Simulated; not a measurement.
## GaN (P6_3mc): Sn_Ga, q = −1

Wanted: the geometry of Sn_Ga at charge −1 in GaN (P6_3mc), and the states that it brings. We take a cell of 72 host atoms with 1 Ga taken out and 1 Sn put in.

Program: an electronic-structure code. Level of theory: plane-wave PAW DFT, r2SCAN; relaxation and single points of a defect supercell at fixed charge in a uniform background. Results are calculated unless marked as measured.

**1. The structure**

The cell holds 72 atoms: 35 Ga, 36 N and 1 Sn. Its edges and angles: a = 9.550 Å, b = 9.550 Å, c = 10.368 Å, α = 90.0°, β = 90.0°, γ = 120.0°. It derives from GaN (space group P6_3mc). Nearest the centre at fractional (0.444, 0.556, 0.500): Sn34 at 0.00 Å, N11 at 1.95 Å, N43 at 1.95 Å, N35 at 1.95 Å, N40 at 1.95 Å, Ga9 at 3.18 Å, Ga13 at 3.18 Å, Ga41 at 3.18 Å. The cell carries charge −1.

Structure file:

```xyz
72
Lattice="9.5498 0.0000 0.0000 -4.7749 8.2704 0.0000 0.0000 0.0000 10.3677" Properties=species:S:1:pos:R:3 pbc="T T T"
Ga    1.5916    0.9189    2.5873
Ga    0.0000    1.8379    5.1792
N     1.5916    0.9189    4.5405
N     0.0000    1.8379    1.9486
Ga    1.5916    0.9189    7.7711
Ga    0.0000    1.8379   10.3630
N     1.5916    0.9189    9.7243
N     0.0000    1.8379    7.1324
Ga    0.0000    3.6757    2.5873
Ga   -1.5916    4.5947    5.1792
N     0.0000    3.6757    4.5405
N    -1.5916    4.5947    1.9486
Ga    0.0000    3.6757    7.7711
Ga   -1.5916    4.5947   10.3630
N     0.0000    3.6757    9.7243
N    -1.5916    4.5947    7.1324
Ga   -1.5916    6.4325    2.5873
Ga   -3.1833    7.3515    5.1792
N    -1.5916    6.4325    4.5405
N    -3.1833    7.3515    1.9486
Ga   -1.5916    6.4325    7.7711
Ga   -3.1833    7.3515   10.3630
N    -1.5916    6.4325    9.7243
N    -3.1833    7.3515    7.1324
Ga    4.7749    0.9189    2.5873
Ga    3.1833    1.8379    5.1792
N     4.7749    0.9189    4.5405
N     3.1833    1.8379    1.9486
Ga    4.7749    0.9189    7.7711
Ga    3.1833    1.8379   10.3630
N     4.7749    0.9189    9.7243
N     3.1833    1.8379    7.1324
Ga    3.1833    3.6757    2.5873
Sn    1.5916    4.5947    5.1792
N     3.1833    3.6757    4.5405
N     1.5916    4.5947    1.9486
Ga    3.1833    3.6757    7.7711
Ga    1.5916    4.5947   10.3630
N     3.1833    3.6757    9.7243
N     1.5916    4.5947    7.1324
Ga    1.5916    6.4325    2.5873
Ga    0.0000    7.3515    5.1792
N     1.5916    6.4325    4.5405
N     0.0000    7.3515    1.9486
Ga    1.5916    6.4325    7.7711
Ga    0.0000    7.3515   10.3630
N     1.5916    6.4325    9.7243
N     0.0000    7.3515    7.1324
Ga    7.9582    0.9189    2.5873
Ga    6.3665    1.8379    5.1792
N     7.9582    0.9189    4.5405
N     6.3665    1.8379    1.9486
Ga    7.9582    0.9189    7.7711
Ga    6.3665    1.8379   10.3630
N     7.9582    0.9189    9.7243
N     6.3665    1.8379    7.1324
Ga    6.3665    3.6757    2.5873
Ga    4.7749    4.5947    5.1792
N     6.3665    3.6757    4.5405
N     4.7749    4.5947    1.9486
Ga    6.3665    3.6757    7.7711
Ga    4.7749    4.5947   10.3630
N     6.3665    3.6757    9.7243
N     4.7749    4.5947    7.1324
Ga    4.7749    6.4325    2.5873
Ga    3.1833    7.3515    5.1792
N     4.7749    6.4325    4.5405
N     3.1833    7.3515    1.9486
Ga    4.7749    6.4325    7.7711
Ga    3.1833    7.3515   10.3630
N     4.7749    6.4325    9.7243
N     3.1833    7.3515    7.1324
```

Known beforehand: the electronic dielectric constant, (5.83, 5.83, 6.02), and the static one, (10.10, 10.10, 11.19), computed on the host (DFPT, PBEsol, on the r2SCAN cell), and a cell off the functional's own equilibrium shifts the ionic part.

The cell's shortest repeat is 9.5 Å.

**2. Geometry, r2SCAN**

Random displacements of about 0.05 Å break the site symmetry at the start, so that the relaxation can reach a distorted minimum if there is one. Forces are taken at one point at (¼, ¼, ¼). The cell holds 1 electron more than the neutral one, with a uniform background that keeps it neutral on the whole.

Contents of qm1.relax/input.yaml:

```yaml
crystal:
  lattice:
    - [3.18327254, 0.0, 0.0]
    - [-1.59163627, 2.75679489, 0.0]
    - [0.0, 0.0, 5.18383161]
  atoms:
    - { symbol: Ga, position: [0.66666667, 0.33333333, 0.49910624] }
    - { symbol: Ga, position: [0.33333333, 0.66666667, 0.99910624] }
    - { symbol: "N", position: [0.66666667, 0.33333333, 0.87589376] }
    - { symbol: "N", position: [0.33333333, 0.66666667, 0.37589376] }
  supercell: [3, 3, 2]
  defects: [{ substitution: { at: 33, symbol: Sn } }]
total_charge: -1
basis:
  ecutwfc: 500
  xc_grid: 2
hamiltonian:
  xc: r2scan
  pseudopotentials: { kind: paw, paw: { folder: soft_1 } }
kpoints:
  mp_grid: { grid: [1, 1, 1], shift: [0.25, 0.25, 0.25] }
scf:
  occupations: { method: fixed }
  max_iter: 80
output:
  forces: true
  charged_corrections: { epsilon: [5.83, 5.83, 6.02], static_epsilon: [10.1, 10.1, 11.19] }
relax:
  f_tol: 0.02
  max_steps: 80
  random_displacement: { amplitude: 0.05, seed: 2942 }
checkpoint:
  write: "../qm1.relax.run"
  compress: false
  write_wavefunctions: true
  write_every: 100000
```

Launch:

```console
dft run input.yaml --threads 8 --pin off --max-ram 15073MiB --backend cpu --events-out ev --progress --plain --runs-dir out
```

Numbers of over 12 decimals in the logs are rounded to 6 here.

The log of the run:

```text
[... repeated set-up lines and file paths are left out, and long positions are rounded to six places ...]
Engine: dft, aarch64-unknown-linux-gnu
Pseudopotentials: kind: paw
Pseudopotential: Ga, paw, valence charge 13, recommended cutoff 500 eV (meta_gga), soft_1/Ga.paw
Pseudopotential: N, paw, valence charge 5, recommended cutoff 500 eV (meta_gga), soft_1/N.paw
Pseudopotential: Sn, paw, valence charge 14, recommended cutoff 500 eV (meta_gga), soft_1/Sn.paw
Functional definition: r2SCAN
  parameter k0 = 0.174
  parameter k1 = 0.065
  parameter a1 = 4.9479
  exchange = r2scan_x(k0 = k0, k1 = k1, a1 = a1)
  correlation = r2scan_c
Crystal: 72 atoms, lattice volume = 818.845 Å³
Basis set: ecut = 500 eV, 20899 PW (Γ), exchange–correlation on 144×144×160 points (8 copies of the dense FFT grid, shifted against one another)
Bands: 397, of which v1, the nominal top of the filled ones, is band 325 counted from 1 (324 counted from 0)
Symmetry: 1 space group operations
k-points: 1
Non-local potential: Ga, projectors of the file, l = 0: 2, l = 1: 2, l = 2: 3, l = 3: 1
Non-local potential: N, projectors of the file, l = 0: 2, l = 1: 2, l = 2: 1
Non-local potential: Sn, projectors of the file, l = 0: 2, l = 1: 2, l = 2: 2, l = 3: 1
PAW form: soft (Blöchl's): semilocal exchange-correlation on the pseudo side does not see the compensation charge
PAW frozen core: Ga, regenerated for the run's functional (the file was generated under x = pbe(κ = 0.804, μ = 0.219515), c = pbe(β = 0.066725))
PAW frozen core: N, regenerated for the run's functional (the file was generated under x = pbe(κ = 0.804, μ = 0.219515), c = pbe(β = 0.066725))
PAW frozen core: Sn, regenerated for the run's functional (the file was generated under x = pbe(κ = 0.804, μ = 0.219515), c = pbe(β = 0.066725))
PAW one-centre angular grid: Ga, 590 points (default); XC on 160 Gauss nodes
PAW one-centre angular grid: N, 302 points (default); XC on 160 Gauss nodes
PAW one-centre angular grid: Sn, 590 points (default); XC on 160 Gauss nodes
Initial density: superposition of atomic densities (chi_scale 0.1, normalization cell, long waves kept (reshape's long-wave potential 0.03 eV rms))
Initial wavefunctions: pseudopotential atomic-orbital guess
Functional: x = r2scan, c = r2scan; τ floored in thin density (d = 2e-4 eV/Å³)
SCF iter   1: F=—  HF=-152596.634464 eV  |F-HF|=—  |Δ(HF+E_count)|=         —  Δρ=1.11e-1  dr2=8.75e1  dr2_τ=1.07e1  ethr=3.10e-3  ⟨swp⟩=5.0  Hψ=1063  notcnv=0  defer=69
preconditioner: auto → Resta (q_TF=auto, 2.625 Å⁻¹)  ε∞=4.4  [insulator: Δε(μ)=0.767 eV  Ē_g=17.859 eV  n_scr=236 (ndim 8)  ℏωp=33.1 eV  f_vac=0.000  ε∞_Penn≈4.4]
SCF iter   2: F=—  HF=-152579.007426 eV  |F-HF|=—  |Δ(HF+E_count)|=    1.76e1  Δρ=4.94e-2  dr2=1.14e1  dr2_τ=1.36e0  ethr=3.10e-3  ⟨swp⟩=3.0  Hψ=761  notcnv=0  defer=70
SCF iter   3: F=—  HF=-152580.567973 eV  |F-HF|=—  |Δ(HF+E_count)|=    1.56e0  Δρ=1.77e-2  dr2=1.87e0  dr2_τ=1.23e-1  ethr=1.76e-3  ⟨swp⟩=2.0  Hψ=335  notcnv=0  defer=68
SCF iter   4: F=—  HF=-152580.536089 eV  |F-HF|=—  |Δ(HF+E_count)|=   3.19e-2  Δρ=3.10e-3  dr2=7.22e-2  dr2_τ=5.08e-3  ethr=2.87e-4  ⟨swp⟩=2.0  Hψ=435  notcnv=0  defer=70
SCF iter   5: F=—  HF=-152580.564215 eV  |F-HF|=—  |Δ(HF+E_count)|=   2.81e-2  Δρ=2.40e-3  dr2=2.64e-2  dr2_τ=1.08e-3  ethr=1.11e-5  ⟨swp⟩=3.0  Hψ=654  notcnv=0  defer=70
SCF iter   6: F=—  HF=-152580.551838 eV  |F-HF|=—  |Δ(HF+E_count)|=   1.24e-2  Δρ=3.38e-4  dr2=1.21e-3  dr2_τ=5.14e-5  ethr=4.06e-6  ⟨swp⟩=2.0  Hψ=652  notcnv=0  defer=70
SCF iter   7: F=—  HF=-152580.552482 eV  |F-HF|=—  |Δ(HF+E_count)|=   6.44e-4  Δρ=1.46e-4  dr2=2.11e-4  dr2_τ=2.13e-5  ethr=1.87e-7  ⟨swp⟩=2.0  Hψ=722  notcnv=0  defer=70
SCF iter   8: F=—  HF=-152580.552479 eV  |F-HF|=—  |Δ(HF+E_count)|=   3.02e-6  Δρ=5.76e-5  dr2=2.52e-5  dr2_τ=1.88e-6  ethr=3.24e-8  ⟨swp⟩=2.0  Hψ=650  notcnv=0  defer=70
SCF iter   9: F=-152580.552485 eV  HF=-152580.552486 eV  |F-HF|=1.51e-6  |Δ(HF+E_count)|=   7.64e-6  Δρ=2.05e-5  dr2=3.23e-6  dr2_τ=3.46e-7  ethr=1.54e-9  ⟨swp⟩=5.0  Hψ=1361  notcnv=0
SCF 1 converged in 9 iterations: F = -152580.552485 eV  dr2 = 3.23e-6
  greatest PAW one-centre occupation: 0.994 electrons in one spin orbital (limit 2), on the Ga atom at site 64 (counted from 0), in its partial waves of l = 2
relax step   1: F+E_penalty+E_count = -152580.55248471 eV  Δ(F+E_penalty+E_count) = +0.000e0 eV  max|allowed force component| = 2.711e0 eV/Å  Δτ_max = 0.0000 Å  (9 SCF iters, dr2 threshold 1.00e-5 eV, accepted)
[... the SCF cycles and remarks between the steps are left out from here to the last step ...]
relax step   2: F+E_penalty+E_count = -152582.50701771 eV  Δ(F+E_penalty+E_count) = -1.955e0 eV  max|allowed force component| = 1.029e0 eV/Å  Δτ_max = 0.1265 Å  (7 SCF iters, dr2 threshold 1.00e-4 eV, accepted)
relax step   3: F+E_penalty+E_count = -152583.04981406 eV  Δ(F+E_penalty+E_count) = -5.428e-1 eV  max|allowed force component| = 4.846e-1 eV/Å  Δτ_max = 0.0832 Å  (6 SCF iters, dr2 threshold 6.62e-5 eV, accepted)
relax step   4: F+E_penalty+E_count = -152583.16916685 eV  Δ(F+E_penalty+E_count) = -1.194e-1 eV  max|allowed force component| = 5.432e-1 eV/Å  Δτ_max = 0.1400 Å  (6 SCF iters, dr2 threshold 3.38e-5 eV, accepted)
relax step   5: F+E_penalty+E_count = -152583.25386739 eV  Δ(F+E_penalty+E_count) = -8.470e-2 eV  max|allowed force component| = 3.640e-1 eV/Å  Δτ_max = 0.1910 Å  (6 SCF iters, dr2 threshold 6.54e-5 eV, accepted)
relax step   6: F+E_penalty+E_count = -152583.14015653 eV  Δ(F+E_penalty+E_count) = +1.137e-1 eV  max|allowed force component| = 8.507e-1 eV/Å  Δτ_max = 0.0696 Å  (6 SCF iters, dr2 threshold 5.95e-5 eV, rejected (line search))
relax step   7: F+E_penalty+E_count = -152583.29932378 eV  Δ(F+E_penalty+E_count) = -4.546e-2 eV  max|allowed force component| = 3.293e-1 eV/Å  Δτ_max = 0.0339 Å  (9 SCF iters, accepted)
relax step   8: F+E_penalty+E_count = -152583.35889851 eV  Δ(F+E_penalty+E_count) = -5.957e-2 eV  max|allowed force component| = 3.856e-1 eV/Å  Δτ_max = 0.0982 Å  (5 SCF iters, dr2 threshold 4.87e-5 eV, accepted)
relax step   9: F+E_penalty+E_count = -152583.45395389 eV  Δ(F+E_penalty+E_count) = -9.506e-2 eV  max|allowed force component| = 3.021e-1 eV/Å  Δτ_max = 0.1483 Å  (6 SCF iters, dr2 threshold 1.00e-4 eV, accepted)
relax step  10: F+E_penalty+E_count = -152583.37873763 eV  Δ(F+E_penalty+E_count) = +7.522e-2 eV  max|allowed force component| = 1.529e0 eV/Å  Δτ_max = 0.1938 Å  (6 SCF iters, dr2 threshold 5.60e-5 eV, rejected (line search))
relax step  11: F+E_penalty+E_count = -152583.46699632 eV  Δ(F+E_penalty+E_count) = -1.304e-2 eV  max|allowed force component| = 5.347e-1 eV/Å  Δτ_max = 0.0969 Å  (9 SCF iters, accepted)
relax step  12: F+E_penalty+E_count = -152583.47835056 eV  Δ(F+E_penalty+E_count) = -1.135e-2 eV  max|allowed force component| = 2.214e-1 eV/Å  Δτ_max = 0.0516 Å  (5 SCF iters, dr2 threshold 1.00e-4 eV, accepted)
relax step  13: F+E_penalty+E_count = -152583.48861400 eV  Δ(F+E_penalty+E_count) = -1.026e-2 eV  max|allowed force component| = 2.535e-2 eV/Å  Δτ_max = 0.0180 Å  (5 SCF iters, dr2 threshold 8.40e-6 eV, accepted)
relax step  14: F+E_penalty+E_count = -152583.48830735 eV  Δ(F+E_penalty+E_count) = +3.066e-4 eV  max|allowed force component| = 1.893e-2 eV/Å  Δτ_max = 0.0063 Å  (6 SCF iters, rejected (line search))
SCF iter   1: F=—  HF=-152583.487402 eV  |F-HF|=—  |Δ(HF+E_count)|=         —  Δρ=5.57e-4  dr2=8.80e-4  dr2_τ=3.42e-3  ethr=1.48e-6  ⟨swp⟩=5.0  Hψ=902  notcnv=0  defer=70
SCF iter   2: F=—  HF=-152583.488320 eV  |F-HF|=—  |Δ(HF+E_count)|=   9.18e-4  Δρ=2.96e-4  dr2=2.52e-4  dr2_τ=4.15e-6  ethr=1.35e-7  ⟨swp⟩=2.0  Hψ=759  notcnv=0  defer=70
SCF iter   3: F=—  HF=-152583.488327 eV  |F-HF|=—  |Δ(HF+E_count)|=   6.62e-6  Δρ=5.03e-5  dr2=2.01e-5  dr2_τ=2.27e-6  ethr=3.88e-8  ⟨swp⟩=2.0  Hψ=621  notcnv=0  defer=64
SCF iter   4: F=—  HF=-152583.488859 eV  |F-HF|=—  |Δ(HF+E_count)|=   5.32e-4  Δρ=2.34e-5  dr2=4.06e-6  dr2_τ=6.70e-7  ethr=3.08e-9  ⟨swp⟩=2.0  Hψ=658  notcnv=0  defer=64
SCF iter   5: F=—  HF=-152583.488859 eV  |F-HF|=—  |Δ(HF+E_count)|=   3.99e-8  Δρ=7.45e-6  dr2=3.97e-7  dr2_τ=4.12e-8  ethr=6.25e-10  ⟨swp⟩=2.0  Hψ=648  notcnv=0  defer=64
SCF iter   6: F=-152583.488859 eV  HF=-152583.488859 eV  |F-HF|=1.92e-9  |Δ(HF+E_count)|=   1.14e-7  Δρ=1.91e-6  dr2=2.43e-8  dr2_τ=1.11e-9  ethr=1.54e-11  ⟨swp⟩=4.0  Hψ=1314  notcnv=0
SCF 15 converged in 6 iterations: F = -152583.488859 eV  dr2 = 2.43e-8
relax step  15: F+E_penalty+E_count = -152583.48885878 eV  Δ(F+E_penalty+E_count) = -2.448e-4 eV  max|allowed force component| = 3.817e-3 eV/Å  Δτ_max = 0.0021 Å  (6 SCF iters, accepted)
NSCF: frozen V_eff on 1 k-points
the band table was solved once a step of the walk had ended and its energy, with any forces and stress, was formed, with the checks that follow a solve (1493 applications of the Hamiltonian). They found nothing against the state; [...]
iter 1 solved again at ethr=3.75e-12 eV; its pass at ethr=3.10e-3 eV (dr2=2.44e-8 eV) is discarded
SCF iter   1: F=—  HF=-152583.488859 eV  |F-HF|=—  |Δ(HF+E_count)|=         —  Δρ=1.92e-6  dr2=2.43e-8  dr2_τ=1.11e-9  ethr=3.75e-12  ⟨swp⟩=3.0  Hψ=1435  notcnv=0
SCF iter   2: F=-152583.488859 eV  HF=-152583.488859 eV  |F-HF|=7.33e-9  |Δ(HF+E_count)|=   5.88e-9  Δρ=1.12e-6  dr2=8.96e-9  dr2_τ=2.77e-10  ethr=3.74e-12  ⟨swp⟩=3.0  Hψ=1051  notcnv=0
SCF 16 converged in 2 iterations: F = -152583.488859 eV  dr2 = 8.96e-9
NSCF: frozen V_eff on 1 k-points
the band table was solved once a step of the walk had ended and its energy, with any forces and stress, was formed, with the checks that follow a solve (1112 applications of the Hamiltonian). They found nothing against the state; [...]
SCF converged after 2 iterations
Free energy (F): -152583.488859 eV
Harris-Foulkes:  -152583.488859 eV  (|F-HF|=7.33e-9)
Internal energy: -152583.488859 eV  (E = F + TS)
E sigma→0 (E₀):  -152583.488859 eV
Fermi energy:    11.775002 eV
--- Per-component energies (eV) ---
  E_band       = -487.034902
  E_kinetic    = 8746.691551
  E_local      = -50587.709439  (includes V_loc(G=0)·N_el)
  E_nonlocal   = -1671.371664
  E_hartree    = 32011.677402
  E_xc         = -4246.769832
  E_vxc        = -5093.908532  (∫ρ·V_xc dr)
  E_paw        = -79477.424352  (= ΣΔE_a)
  E_vpaw       = -16182.661572  (= ΣTr[D̂ρ^β])
  E_aug_tail   = 0.000993  (compensation charges beyond the density's cutoff)
  E_vtau       = 278.569186  (kinetic-family band-sum trace: ∫τ·v_τ [+ j·A + Jᵃ·Aᵃ] dr)
  E_ewald      = -57335.397218
  E_core_change = -23.186299  (= ΣΔE_core)
  E_smearing   = -0.000000  (= −TS)
  E_closure    = 0.000000  (closes the sum)
  E_deformation_potential = -18.264810  (in the stress; not in F)
  Σ components = -152583.488859   (vs F -152583.488859, Δ=0.00e0)
--- Forces (eV/Å), atoms counted from 1 ---
  atom   1  Ga     0.00018513    -0.00142464     0.00152458
  atom   2  Ga    -0.00032387     0.00093275     0.00149094
  [... 6 atoms left out ...]
  atom   9  Ga     0.00146904    -0.00002909     0.00165745
  [... 1 atom left out ...]
  atom  11  N     -0.00008651    -0.00172474     0.00186397
  [... 1 atom left out ...]
  atom  13  Ga    -0.00145135    -0.00170827    -0.00232439
  [... 19 atoms left out ...]
  atom  33  Ga    -0.00086925     0.00043771     0.00183153
  atom  34  Sn     0.00100242    -0.00117632     0.00068396
  atom  35  N      0.00106723    -0.00063428     0.00118833
  [... 4 atoms left out ...]
  atom  40  N     -0.00054451     0.00085472     0.00132893
  atom  41  Ga     0.00009384    -0.00150107     0.00128663
  [... 1 atom left out ...]
  atom  43  N      0.00062693     0.00094130     0.00163182
  [... 1 atom left out ...]
  atom  45  Ga     0.00054822     0.00149342    -0.00261091
  [... 27 atoms left out ...]
  max |Σ_I F_I| component: 3.50e-3 eV/Å
--- Charged-cell corrections in eV (Makov–Payne, q = -1.000 e, ε = [10.100, 10.100, 11.190]) ---
  F (periodic)     = -152583.488859  (uncorrected; the corrections below are reported, never added to it)
  E_corr1          = +0.209877  (monopole, q²α_M/2ε̄L, of the cell on which ε is isotropic)
  F Makov-Payne    = -152583.278982  (F + E_corr1; no measured alignment; for a localised charge, not one spread in a band: unchecked)
  no potential alignment in this run, which stands beside a crystal: run the host's input off dft write-host-input, and read the two finished runs by dft place-levels (neither reads a slab, a wire or a sheet, whose cell leaves a vacuum)
--- Band table (eV) ---
  k-point 0: bands = ["-10.5121", "-10.5093", "-10.3647", "-10.3552", [... 389 left out ...] "18.8583", "18.9096", "18.9997", "19.0682"]
--- Relaxed structure (15 steps of the walk, 12 accepted, 0 SCFs on fresh bases) ---
  F+E_penalty+E_count = -152583.48885878 eV   max|allowed force component| = 3.817e-3 eV/Å
  atoms:
    - { symbol: Ga, position: [0.222015, 0.110268, 0.249606] }
    - { symbol: Ga, position: [0.110437, 0.223339, 0.497665] }
    [... 6 atoms left out ...]
    - { symbol: Ga, position: [0.222521, 0.444298, 0.238195] }
    [... 1 atom left out ...]
    - { symbol: N, position: [0.206352, 0.436752, 0.423206] }
    [... 1 atom left out ...]
    - { symbol: Ga, position: [0.217689, 0.442106, 0.758475] }
    [... 19 atoms left out ...]
    - { symbol: Ga, position: [0.555807, 0.444277, 0.238274] }
    - { symbol: Sn, position: [0.443566, 0.555470, 0.510269] }
    - { symbol: N, position: [0.562773, 0.437504, 0.423438] }
    [... 4 atoms left out ...]
    - { symbol: N, position: [0.444752, 0.555576, 0.772540] }
    - { symbol: Ga, position: [0.555694, 0.777401, 0.238474] }
    [... 1 atom left out ...]
    - { symbol: N, position: [0.562903, 0.793000, 0.423667] }
    [... 1 atom left out ...]
    - { symbol: Ga, position: [0.558092, 0.782676, 0.758592] }
    [... 27 atoms left out ...]
```

Wall time 3.9 min (8 threads of Arm Neoverse V1, shared host); peak memory 2.9 GiB.

Step by step:

```
step  energy less that of the first step (eV)  largest force component (eV/Å)
   1                                   0.0000                          2.7110
   2                                  -1.9545                          1.0292
   3                                  -2.4973                          0.4846
   4                                  -2.6167                          0.5432
   5                                  -2.7014                          0.3640
   6                                  -2.5877                          0.8507
   7                                  -2.7468                          0.3293
   8                                  -2.8064                          0.3856
   9                                  -2.9015                          0.3021
  10                                  -2.8263                          1.5291
  11                                  -2.9145                          0.5347
  12                                  -2.9259                          0.2214
  13                                  -2.9361                          0.0254
  14                                  -2.9358                          0.0189
  15                                  -2.9364                          0.0038
```

Relaxation steps 6, 10, 14 were tried and not accepted.

The atoms that moved most (Å, from the sites as typed, ahead of the random displacement):

```
atom      dx      dy      dz  length
 N40   0.003  -0.001   0.877   0.877
Ga38  -0.003   0.002  -0.239   0.239
 N11  -0.114  -0.064  -0.153   0.202
 N43  -0.002   0.125  -0.148   0.194
 N35   0.102  -0.058  -0.151   0.191
 N47  -0.006   0.127   0.097   0.160
 N15  -0.111  -0.058   0.096   0.158
 N39   0.105  -0.060   0.093   0.152
```

The largest force component ends at 0.0038 eV/Å, within the tolerance of 0.02 eV/Å. The energy fell by 2.94 eV, counted from the randomly displaced start.

Neighbours of Sn34 at the end:

```
atom  distance (Å)
 N35         2.158
 N11         2.160
 N43         2.160
 N40         2.719
 Ga2         3.179
Ga13         3.180
Ga10         3.181
Ga26         3.184
Ga37         3.186
Ga42         3.186
Ga45         3.187
Ga66         3.188
Ga58         3.190
```

(Continued in part 2 of 2.)

[Logs are printed without paths, hosts, clocks, repeated set-up lines and the standing remarks that a program may print on its own settings, such as how far it seeks lower states.]

[Hosts, paths, dates, database ids (printed as entryN), source tags and the programs' standing remarks are cut or masked in the printed files.]

[A defect's name tells the site on which it was built; relaxed atoms can leave that site.]

[For some hosts the program warned that the k-mesh of the response run may be too coarse for force constants and the static dielectric constant; such warnings are not shown here.]
